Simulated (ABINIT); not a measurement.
# Li2HN (R3m): G0W0 in ABINIT against the screening cutoff in the self-energy, part 2 of 2

Wanted: the cheapest screening cutoff in the self-energy that holds the gap of Li2HN (R3m).

ABINIT 10.8.3; PBEsol and many-body steps on it, plane waves. Known limits of the many-body steps: not at the basis limit; coarse k mesh.

So far. Step 2 (Screening, 4×4×4 mesh, 83 bands, screening to 176.9 eV): Local fields lower ε∞ by 13 %. On a Γ-centred mesh this coarse the value itself is usually too large, while a short band sum pulls it down. Step 5 (2.3 Ha): The gap on the mesh goes from 2.41 eV to 3.91 eV, a correction of +1.50 eV.

## 6. 3.2 Ha

Level of this step: G0W0 on PBEsol, plane waves, norm-conserving pseudopotentials (ABINIT).

run.abi

```
acell 3*1.0 Angstrom
rprim 
  1.801550854310 1.040125870694 3.032341226900
  -1.801550854310 1.040125870694 3.032341226900
  0.000000000000 -2.080251741389 3.032341226900
ntypat 3
znucl 3 1 7
natom 4
typat 1 1 2 3
xred 
  0.282210000000 0.282210000000 0.282210000000
  0.747246000000 0.747246000000 0.747246000000
  0.088517000000 0.088517000000 0.088517000000
  0.975026000000 0.975026000000 0.975026000000
pp_dirpath "pseudos"
pseudos "Li.upf, H.upf, N.upf"
ecut 36
ngkpt 4 4 4
nshiftk 1
shiftk 0 0 0
kptopt 1
chksymbreak 0
istwfk *1
occopt 1
irdwfk 1
optdriver 4
nband 83
gwcalctyp 0
ecutsigx 36
symsigma 1
nkptgw 1
kptgw 
  0.0000000000 0.0000000000 0.0000000000
bdgw 
  5 8
ecuteps 3.2
irdscr 1
ppmodel 1
indata_prefix "in"
outdata_prefix "out"
tmpdata_prefix "tmp"
```

On the command line:

```
$ OMP_NUM_THREADS=1 mpirun -n 4 abinit run.abi > log
```

The program printed:

```text
.Version 10.8.3 of ABINIT. v10.8.2 released Aug 2026.

 Symmetries : space group R3 m (#160); Bravais hR (rhombohedral)
[... echo of the input left out ...]
== DATASET  1 ==================================================================
-   mpi_nproc: 4, omp_nthreads: 1 (-1 if OMP is not activated)

--- !DatasetInfo
iteration_state: {dtset: 1, }
dimensions: {natom: 4, nkpt: 13, mband: 83, nsppol: 1, nspinor: 1, nspden: 1, mpw: 2393, }
cutoff_energies: {ecut:  36.0, pawecutdg:  -1.0, }
[...]
6   1.344 -15.942 -19.982   3.020   0.775  -0.291 -16.732  -0.791   0.554
        7   3.753 -10.253  -5.816  -3.485   0.821  -0.218  -9.472   0.781   4.534
        8   8.129  -9.332  -4.079  -3.950   0.823  -0.215  -8.260   1.072   9.201

== END DATASET(S) ==============================================================
================================================================================

 -outvars: echo values of variables after computation  --------
           etotal      0.0000000000E+00
            nband          83
             nkpt          13
          spgroup         160
 [... the other variables as echoed above ...]

 Calculation completed.
```

Elapsed: 2.7 s, on 4 MPI ranks of Arm Neoverse V1, shared host; peak memory 0.14 GiB.

This step gave:

```
G0W0 gap on the points computed              : 3.980 eV
starting gap on the mesh                     : 2.408 eV
k of the valence top                         : 0, 0, 0
k of the conduction bottom                   : 0, 0, 0
least direct G0W0 gap on the computed points : 3.980 eV
```

Against the run before, the gap moves by +0.074 eV.

## 7. 4.9 Ha

run.abi: that of step 6 with these lines changed.

```diff
@@ -35,3 +35,3 @@
   5 8
-ecuteps 3.2
+ecuteps 4.9
 irdscr 1
```

The program printed:

```text
.Version 10.8.3 of ABINIT. v10.8.2 released Aug 2026.

 Symmetries : space group R3 m (#160); Bravais hR (rhombohedral)
[... echo of the input left out ...]
== DATASET  1 ==================================================================
-   mpi_nproc: 4, omp_nthreads: 1 (-1 if OMP is not activated)

--- !DatasetInfo
iteration_state: {dtset: 1, }
dimensions: {natom: 4, nkpt: 13, mband: 83, nsppol: 1, nspinor: 1, nspden: 1, mpw: 2393, }
cutoff_energies: {ecut:  36.0, pawecutdg:  -1.0, }
[...]
6   1.344 -15.942 -19.982   2.956   0.769  -0.301 -16.775  -0.834   0.511
        7   3.753 -10.253  -5.816  -3.430   0.818  -0.222  -9.429   0.824   4.577
        8   8.129  -9.332  -4.079  -3.953   0.822  -0.216  -8.263   1.068   9.197

== END DATASET(S) ==============================================================
================================================================================

 -outvars: echo values of variables after computation  --------
           etotal      0.0000000000E+00
            nband          83
             nkpt          13
          spgroup         160
 [... the other variables as echoed above ...]

 Calculation completed.
```

Run time: 3.2 s. Hardware: 4 MPI ranks; peak memory 0.59 GiB; 12 s of CPU time.

This step gave:

| Property | Result |
| --- | --- |
| G0W0 gap on the points computed | 4.066 eV |
| starting gap on the mesh | 2.408 eV |
| k of the valence top | 0, 0, 0 |
| k of the conduction bottom | 0, 0, 0 |
| least direct G0W0 gap on the computed points | 4.066 eV |

Against the run before, the gap moves by +0.086 eV.

## 8. 6.5 Ha

run.abi: that of step 7 with these lines changed.

```diff
@@ -35,3 +35,3 @@
   5 8
-ecuteps 4.9
+ecuteps 6.5
 irdscr 1
```

The program printed:

```text
.Version 10.8.3 of ABINIT. v10.8.2 released Aug 2026.

 Symmetries : space group R3 m (#160); Bravais hR (rhombohedral)
[... echo of the input left out ...]
== DATASET  1 ==================================================================
-   mpi_nproc: 4, omp_nthreads: 1 (-1 if OMP is not activated)

--- !DatasetInfo
iteration_state: {dtset: 1, }
dimensions: {natom: 4, nkpt: 13, mband: 83, nsppol: 1, nspinor: 1, nspden: 1, mpw: 2393, }
cutoff_energies: {ecut:  36.0, pawecutdg:  -1.0, }
[...]
6   1.344 -15.942 -19.982   2.940   0.767  -0.304 -16.785  -0.843   0.501
        7   3.753 -10.253  -5.816  -3.421   0.817  -0.224  -9.423   0.830   4.583
        8   8.129  -9.332  -4.079  -3.955   0.822  -0.216  -8.265   1.066   9.195

== END DATASET(S) ==============================================================
================================================================================

 -outvars: echo values of variables after computation  --------
           etotal      0.0000000000E+00
            nband          83
             nkpt          13
          spgroup         160
 [... the other variables as echoed above ...]

 Calculation completed.
```

Wall time 4 s (4 MPI ranks); peak memory 0.56 GiB.

This step gave:

```yaml
g0w0_gap_on_the_points_computed: 4.082 eV
starting_gap_on_the_mesh: 2.408 eV
k_of_the_valence_top: 0, 0, 0
k_of_the_conduction_bottom: 0, 0, 0
least_direct_g0w0_gap_on_the_computed_points: 4.082 eV
```

Against the run before, the gap moves by +0.016 eV.

## 9. The runs together

Times are wall times on 4 MPI ranks of Arm Neoverse V1, shared host, good to a factor of about two. A run's time includes the screening step that it read.

| run | mesh | bands | screening cutoff (eV) | DFT gap (eV) | gap on the mesh (eV) | direct (eV) | ε∞ used | time |
| --- | --- | --- | --- | --- | --- | --- | --- | --- |
| 0.7 Ha | 4×4×4 | 83 | 19 | 2.408 | 4.391 | 4.391 | 3.62 | 24 s |
| 1.3 Ha | 4×4×4 | 83 | 35.4 | 2.408 | 3.953 | 3.953 | 3.62 | 24 s |
| 2.3 Ha | 4×4×4 | 83 | 62.6 | 2.408 | 3.906 | 3.906 | 3.62 | 24 s |
| 3.2 Ha | 4×4×4 | 83 | 87.1 | 2.408 | 3.980 | 3.980 | 3.62 | 24 s |
| 4.9 Ha | 4×4×4 | 83 | 133.3 | 2.408 | 4.066 | 4.066 | 3.62 | 25 s |
| 6.5 Ha | 4×4×4 | 83 | 176.9 | 2.408 | 4.082 | 4.082 | 3.62 | 26 s |

## 10. Summary of results

| Property | Result |
| --- | --- |
| 0.7 Ha | 4.391 eV |
| 1.3 Ha | 3.953 eV |
| 2.3 Ha | 3.906 eV |
| 3.2 Ha | 3.980 eV |
| 4.9 Ha | 4.066 eV |
| 6.5 Ha | 4.082 eV |
| known limits | not at the basis limit; coarse k mesh |

**Reading.** The setting moved: screening cutoff in the self-energy. From 0.7 Ha to 6.5 Ha the gap moves by −0.31 eV, not steadily: it passes through 3.91 eV. The last step still moves it by +0.016 eV. Bands and screening cutoff are coupled, so a series along one setting does not show full convergence. Bands and cutoff are finite, so the gap is not at the basis limit. The miss can reach some tenths of an eV and take either sign; the mesh is an error of its own. In the G0W0 runs levels were corrected at 1 k point alone, so a gap called «on the mesh» is the least over those, and an edge elsewhere would be missed. The 4×4×4 mesh is coarse for this cell, which bears on the long-range parts of exchange and screening.

[Paths, hosts, dates, memory and timing lines, banners, echoed tables and standing remarks are left out of the program output.]

[Logs are printed without paths, hosts, clocks, repeated set-up lines and the standing remarks that a program may print on its own settings, such as how far it seeks lower states.]

[Runs of the session that timed out or met a known fault of the program may be left out.]

[Hosts, paths, dates, database ids (printed as entryN), source tags and the programs' standing remarks are cut or masked in the printed files.]

[G0W0 gaps are taken among the corrected bands and points alone; a level outside them can change the order at an edge.]

[Where the unnamed code stands beside ABINIT at settings called matched, ABINIT's density can come from a denser mesh and the files from another edition; pairs whose starting gaps differed by over 0.03 eV were left out, so agreement reads better than it is.]
